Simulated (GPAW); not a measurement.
**Angle-resolved view of bilayer T-SnBr2**

Wanted: the bands by layer, the work function or ionisation potential, and valence spectra of bilayer T-SnBr2. Spin–orbit coupling is left out of the bands unless a step names it.

Calculated with GPAW 26.7.0; DFT, PBEsol, PAW datasets of GPAW, plane waves, scalar-relativistic.

## 1. The structure

It takes space group P-3m1 (No. 164, trigonal). Conventional cell: a = 4.330 Å, b = 4.330 Å, c = 6.560 Å, α = 90.00°, β = 90.00°, γ = 120.00°. Sn has 6 Br at 3.01 Å nearest. Nearest to Br lie 3 Sn at 3.01 Å. Farther neighbours and most contacts between anions are not listed.

As a file:

```cif
data_structure
_symmetry_space_group_name_H-M 'P-3m1'
_symmetry_Int_Tables_number 164
_cell_length_a 4.3298
_cell_length_b 4.3298
_cell_length_c 6.5599
_cell_angle_alpha 90.000
_cell_angle_beta 90.000
_cell_angle_gamma 120.000
_cell_volume 106.50
loop_
_atom_site_label
_atom_site_type_symbol
_atom_site_symmetry_multiplicity
_atom_site_Wyckoff_symbol
_atom_site_fract_x
_atom_site_fract_y
_atom_site_fract_z
_atom_site_occupancy
Sn1 Sn 1 b 0.00000 0.00000 0.50000 1
Br1 Br 2 d 0.33333 0.66667 0.75500 1
```

## 2. The crystal that the slab is cut from

The crystal itself, as given and without relaxation, is the reference for what the surface changes.

run.py reads:

```python
import json
import numpy as np
from ase import Atoms
from ase.parallel import paropen
from gpaw import GPAW, PW, FermiDirac, Mixer, MixerDif, setup_paths

setup_paths.insert(0, '.')
atoms = Atoms(['Sn', 'Br', 'Br'],
              cell=[[4.32981, 0.0, 0.0], [-2.164905, 3.749725, 0.0], [0.0, 0.0, 6.559905]],
              scaled_positions=[[0.0, 0.0, 0.5], [0.333333, 0.666667, 0.755004], [0.666667, 0.333333, 0.244996]],
              pbc=(True, True, True))
params = dict(mode=PW(420),
              xc='PBEsol',
              kpts={'size': (6, 6, 4), 'gamma': True},
              occupations=FermiDirac(0.02),
              nbands=-4,
              maxiter=200,
              txt='gs.txt')
atoms.calc = calc = GPAW(**params)
atoms.get_potential_energy()
ef = calc.get_fermi_level()
nk, ns = len(calc.get_ibz_k_points()), calc.get_number_of_spins()
out = dict(free=atoms.get_potential_energy(force_consistent=True), ef=ef, nel=calc.get_number_of_electrons(), cell=atoms.cell[:], frac=atoms.get_scaled_positions(wrap=False),
           eig=[[calc.get_eigenvalues(k, s) for k in range(nk)] for s in range(ns)], forces=atoms.get_forces(apply_constraint=False))
with paropen('out.json', 'w') as f:
    json.dump(out, f, default=lambda a: a.tolist())
```

Run with:

```bash
gpaw-setup -f PBEsol Sn > setup.log
gpaw-setup -f PBEsol Br > setup.log
OMP_NUM_THREADS=1 mpirun -n 4 gpaw python run.py > run.log
```

Numbers of over 12 decimals in the logs are rounded to 6 here.

Output:

```text
__  _  _
 | _ |_)|_||  |
 |__||  | ||/\| - 26.7.0

units:  Angstrom and eV
cores:  4
OpenMP: True

Versions:

Paths:

Git-hashes:

OMP_NUM_THREADS: 1

Environment variables:
  GPAW_CPUPY:          False
  GPAW_DEBUG:          False
  GPAW_MPI_BACKEND:    cgpaw
  GPAW_MPI_OPTIONS:    None
  GPAW_NO_C_EXTENSION: False
  GPAW_NO_GPU_MPI:     False
  GPAW_TRACE:          False
  GPAW_USE_GPUS:       False

Input parameters:
  mode=PW(ecut=420.0),
  kpts=MonkhorstPack(size=(6, 6, 4), gamma=True),
  maxiter=200,
  nbands=-4,
  occupations=Occupations(name='fermi-dirac', width=0.02, fixmagmom=False),
  xc=XC(name='PBEsol')

Diagonalizing LCAO Hamiltonian
Converting LCAO to pw mode

         Br

       Sn

             Br

Atoms  # Å, Bohr magnetons
|   | symbol |         x |        y |        z |    initial magnetic moments |
|---|--------|-----------|----------|----------|-----------------------------|
| 0 |     Sn |  0.000000 | 0.000000 | 3.279952 | ( 0.0000,  0.0000,  0.0000) |
| 1 |     Br | -0.000002 | 2.499818 | 4.952755 | ( 0.0000,  0.0000,  0.0000) |
| 2 |     Br |  2.164907 | 1.249907 | 1.607150 | ( 0.0000,  0.0000,  0.0000) |

Unit cell  # Å
| periodic |         x |        y |        z |  lengths |     angles |
|----------|-----------|----------|----------|----------|------------|
|      yes |  4.329810 | 0.000000 | 0.000000 | 4.329810 |  90.000000 |
|      yes | -2.164905 | 3.749725 | 0.000000 | 4.329810 |  90.000000 |
|      yes |  0.000000 | 0.000000 | 6.559905 | 6.559905 | 120.000003 |

Number of symmetries: 2
Symmetry operations  # r_c * U_cc + t_c -> r_c
|   | kind |            matrix            |
|---|------|------------------------------|
| 0 |  E   |  1, 0, 0,  0, 1, 0,  0, 0, 1 |
| 1 |  i   | -1, 0, 0,  0,-1, 0,  0, 0,-1 |

BZ-sampling:
  Number of BZ points: 144
  Number of IBZ points: 76

  Monkhorst-Pack size: [6, 6, 4]
  Monkhorst-Pack shift: [0.083333, 0.083333, 0.125]

K-points  # in reciprocal-cell coordinates
|     |                                coordinates |     weight |
|-----|--------------------------------------------|------------|
|   0 | (  0.00000000,   0.00000000,   0.00000000) | 0.00694444 |
|   1 | (  0.00000000,   0.00000000,   0.25000000) | 0.01388889 |
|   2 | (  0.00000000,   0.00000000,   0.50000000) | 0.00694444 |
|   3 | (  0.00000000,   0.16666667,  -0.25000000) | 0.01388889 |
|   4 | (  0.00000000,   0.16666667,   0.00000000) | 0.01388889 |
|   5 | (  0.00000000,   0.16666667,   0.25000000) | 0.01388889 |
|   6 | (  0.00000000,   0.16666667,   0.50000000) | 0.01388889 |
|   7 | (  0.00000000,   0.33333333,  -0.25000000) | 0.01388889 |
|   8 | (  0.00000000,   0.33333333,   0.00000000) | 0.01388889 |
|   9 | (  0.00000000,   0.33333333,   0.25000000) | 0.01388889 |
| ... |                                            |            |
|  75 | (  0.50000000,   0.50000000,   0.50000000) | 0.00694444 |

Plane wave coefficients: 2098
Cutoff: 420.0 eV

Spin-components: 1 (collinear spins)
Bands:           18
Projectors:      16
Spin-degeneracy: 2
Datatype:        complex128

  Storage: CPU
  Wave functions: 44_979_840 bytes (11_244_960 per core)
  Projectors: 57_474_240 bytes (14_368_560 per core)

Parallelization:
  kpt:    4
  domain: 1
  band:   1

Density:
  Valence electrons: 28.0
  Components: 1
  Grid points: [21 21 32]
  Charge: 0.0  # |e|

Potential:
  Grid points: [21 21 32]

species:
  Sn:
    name:    Tin
    Z:       50.0
    valence: 14
    core:    36
    charge:  0.0  # [|e|]
    compensation charges:
      type: gauss
      rc: 0.38  # [Å]
      lmax: 2
    cutoffs:
      filter: 2.23  # [Å]
      core: 2.35  # [Å]
    projectors
    | kind |    occ | energy [eV] | rcut [Å] |
    |------|--------|-------------|----------|
    |   5s |  2.000 |     -10.584 |    1.201 |
    |   5p |  2.000 |      -3.711 |    1.270 |
    |   4d | 10.000 |     -25.798 |    1.185 |
    |    s |        |      16.628 |    1.201 |
    |    p |        |      23.501 |    1.270 |
    |    d |        |       1.413 |    1.185 |

    Using partial waves for Sn as LCAO basis

  Br:
    name:    Bromine
    Z:       35.0
    valence: 7
    core:    28
    charge:  0.0  # [|e|]
    compensation charges:
      type: gauss
      rc: 0.35  # [Å]
      lmax: 2
    cutoffs:
      filter: 1.98  # [Å]
      core: 2.38  # [Å]
    projectors
    | kind |    occ | energy [eV] | rcut [Å] |
    |------|--------|-------------|----------|
    |   4s |  2.000 |     -20.120 |    1.111 |
    |   4p |  5.000 |      -7.856 |    1.111 |
    |    s |        |       7.091 |    1.111 |
    |    p |        |      19.355 |    1.111 |
    |    d |        |       0.000 |    1.111 |

    Using partial waves for Br as LCAO basis

Reference energy: -309646.616473  # eV

eigensolver:
  PPCG
  Converge bands: occupied
  niter=2

density mixing:
  MSR1-Mixer
  Pratt-step length: 0.05
  Maximum mixing coefficient: 0.75
  Old densities: 10
  SVD Regularization: 0.005
  Good broyden scale: 1.0
  Trust region scale: 1.0
  Backstep threshold: 4.0
  History deletion threshold: 6.0
  Fourier metric: weight=20.0, sigma=0.015

occupation numbers:
  Fermi-Dirac:
    width: 0.0200  # eV

poisson solver:
  ecut: 3360.0  # eV

xc functional:
  name: PBEsol with 2 nearest neighbor stencil

Initialization done in: 1.093 s

convergence criteria:
- Maximum [total energy] change in last 3 cyles: 0.0005 eV / valence electron
- Maximum integral of absolute [dens]ity change: 0.0001 electrons / valence electron
- Maximum integral of absolute [eigenst]ate change: 4e-08 eV^2 / valence electron
maximum number of iterations: 200

SCF iterations
|iter     |     time |      energy | eigst |  dens |
|---------|----------|-------------|-------|-------|
|iter:   1|       0s |  -10.477036 | -0.25 |       |
|iter:   2|       1s |  -10.412171 | -2.04 | -1.33 |
|iter:   3|       3s |  -10.207313 | -1.87 | -1.38 |
|iter:   4|       4s |  -10.205813 | -3.73 | -1.89 |
|iter:   5|       5s |  -10.206539c| -4.60 | -2.31 |
|iter:   6|       7s |  -10.206557c| -5.81 | -3.25 |
|iter:   7|       8s |  -10.206559c| -7.07 | -3.76 |
|iter:   8|       9s |  -10.206559c| -8.09c| -4.37c|

Converged in 8 steps
SCF loop duration: 10.051 s (1.256 s/step)
Energy contributions relative to reference atoms: (reference = -309646.616473)

Energy contributions:
  Kinetic:          13.645851
  Coulomb:         -15.067659
  Zero:             -0.013518
  External:          0.000000
  Xc:               -8.771233
  Entropy:           0.000000
  Spinorbit:         0.000000
  ----------------------------
  Free energy:     -10.206559
  Extrapolated:    -10.206559

dipole moment: (-7.376475, -12.776427, -0.000006)  # |e|*Ang

Fermi level: 2.617
Eigenvalues  # (at kpt = [0.000, 0.000, 0.000])
| band index |      eig [eV] | occ [0-2] |
|------------|---------------|-----------|
|          0 |       -19.186 |     2.000 |
|        ... |               |           |
|          6 |       -12.408 |     2.000 |
|          7 |        -4.590 |     2.000 |
|          8 |        -0.241 |     2.000 |
|          9 |        -0.241 |     2.000 |
|         10 |        -0.204 |     2.000 |
|         11 |        -0.204 |     2.000 |
|         12 |         0.161 |     2.000 |
|         13 |         0.381 |     2.000 |
|         14 |         3.600 |     0.000 |
|         15 |         5.037 |     0.000 |
|         16 |         5.037 |     0.000 |
|         17 |         8.259 |     0.000 |

Gap: 1.821 eV
Transition (v -> c):
  (s=0, k=57, n=13, [0.33, 0.33, 0.50]) -> (s=0, k=2, n=14, [0.00, 0.00, 0.50])
Direct/indirect transitions are different
Direct gap: 2.023 eV
Transition at: (s=0, k=2, n=13, [0.00, 0.00, 0.50])

Forces  # eV/Ang
|        x |        y |        z |
|----------|----------|----------|
|  0.00000 |  0.00000 |  0.00000 |  # Sn   0
|  0.00001 | -0.00000 | -0.14583 |  # Br   1
| -0.00001 |  0.00000 |  0.14583 |  # Br   2

Force computation time: 0.090  # s
```

It took 13 s on 4 MPI ranks of Arm Neoverse V1, shared host; 52 s of CPU time.

Numbers from this step:

```yaml
free_energy: -10.21 eV
fermi_energy: 2.617 eV
gap_on_the_k_mesh: 1.821 eV
```

At this level the gap is 1.82 eV on the k-mesh of the self-consistent run, which can miss the band edges.

(Continued in part 2 of 4.)

[Logs are printed without paths, hosts, clocks, repeated set-up lines and the standing remarks that a program may print on its own settings, such as how far it seeks lower states.]

[Hosts, paths, dates, database ids (printed as entryN), source tags and the programs' standing remarks are cut or masked in the printed files.]

[Maps of the electrostatic potential energy from the unnamed code leave out the sawtooth potential of an applied field or a dipole correction, so their vacuum need not be flat; work functions include it.]
